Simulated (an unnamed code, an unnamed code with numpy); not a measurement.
# GaN: strain of the first free axis against imposed strain, fitted and tested on a withheld row

System: GaN, 1 Ga and 1 N in the cell. From the study “GaN under biaxial strain, [111] free”.

Method: DFT r2SCAN, spin-orbit coupling, plane waves, PAW; PAW set soft_1 (unnamed code). Settings shared by all rows: cutoff 600 eV, 8×8×8 k-mesh. Under compression the gap changes by +57 meV for each per cent of compression (line through 5 points, worst residual 5 meV). Under tension the gap changes by -168 meV for each per cent of tension (line through 5 points, worst residual 1 meV). Semilocal functionals usually give gaps that are too small, and light masses that are too light along with them.

In-plane strain imposed, axis [111] free.

Results; the value marked ? is withheld:

| imposed strain | strain of the first free axis |
| --- | --- |
| -0.02 | 0.00892 |
| -0.015 | ? |
| -0.01 | 0.00439 |
| -0.005 | 0.00218 |
| 0 | 0.00000 |
| 0.005 | -0.00211 |
| 0.01 | -0.00423 |
| 0.015 | -0.00631 |
| 0.02 | -0.00831 |

**Question.** Choose a law, fit it, and give the withheld strain of the first free axis (imposed strain = -0.015).

**Law.** Within linear elasticity a free axis answers in proportion to the imposed strain x; a constant takes up the residual stress of the start and a quadratic term the anharmonic part. In symbols, η = c0 + c1 x + c2 x².

**Fit.** Least squares on 8 rows gives c0 = 7.7311e-6, c1 = -0.430968 and c2 = 0.731513.

| imposed strain | computed | fit | computed − fit |
| --- | --- | --- | --- |
| -0.02 | 0.00892 | 0.008920 | 0.000000 |
| -0.01 | 0.00439 | 0.004391 | -0.000001 |
| -0.005 | 0.00218 | 0.002181 | -0.000001 |
| 0 | 0.00000 | 0.000008 | -0.000008 |
| 0.005 | -0.00211 | -0.002129 | 0.000019 |
| 0.01 | -0.00423 | -0.004229 | -0.000001 |
| 0.015 | -0.00631 | -0.006292 | -0.000018 |
| 0.02 | -0.00831 | -0.008319 | 0.000009 |

The ratio is c1 = -0.431.

**Prediction.** At imposed strain = -0.015 the law predicts 0.006637. The computed value is 0.00663, within one unit of its last digit of the prediction. The row lies between fitted rows, so this is an interpolation. The miss is of the size of the rounding of the printed values.

Measured cost of this study's runs, whether or not they are used above (unnamed code, r2SCAN, spin-orbit, GaN, 2 atoms, k-mesh 8×8×8, cutoff 600 eV), all on 4 threads of Intel Xeon at 2.70GHz, shared host:

| run | dense mesh | runs | wall time |
| --- | --- | --- | --- |
| SCF | – | 2 | 5.5 to 6.2 s each |
| cell relaxation | – | 2 | 9.5 to 23 s each |
| SCF, dense-mesh levels and bands, from a saved state | 16×16×16 | 1 | 15 s |
| SCF and states at listed k-points, from a saved state | – | 9 | 10 to 18 s each |
| relaxation of atoms | – | 18 | 29 to 49 s each |
| SCF, dense-mesh levels and bands, from a saved state | 12×12×12 | 8 | 18 to 25 s each |

Each time is that of one step. Some steps read the files of earlier runs, which need not all be listed here.

[Hosts, paths, dates, database ids (printed as entryN), source tags and the programs' standing remarks are cut or masked in the printed files.]
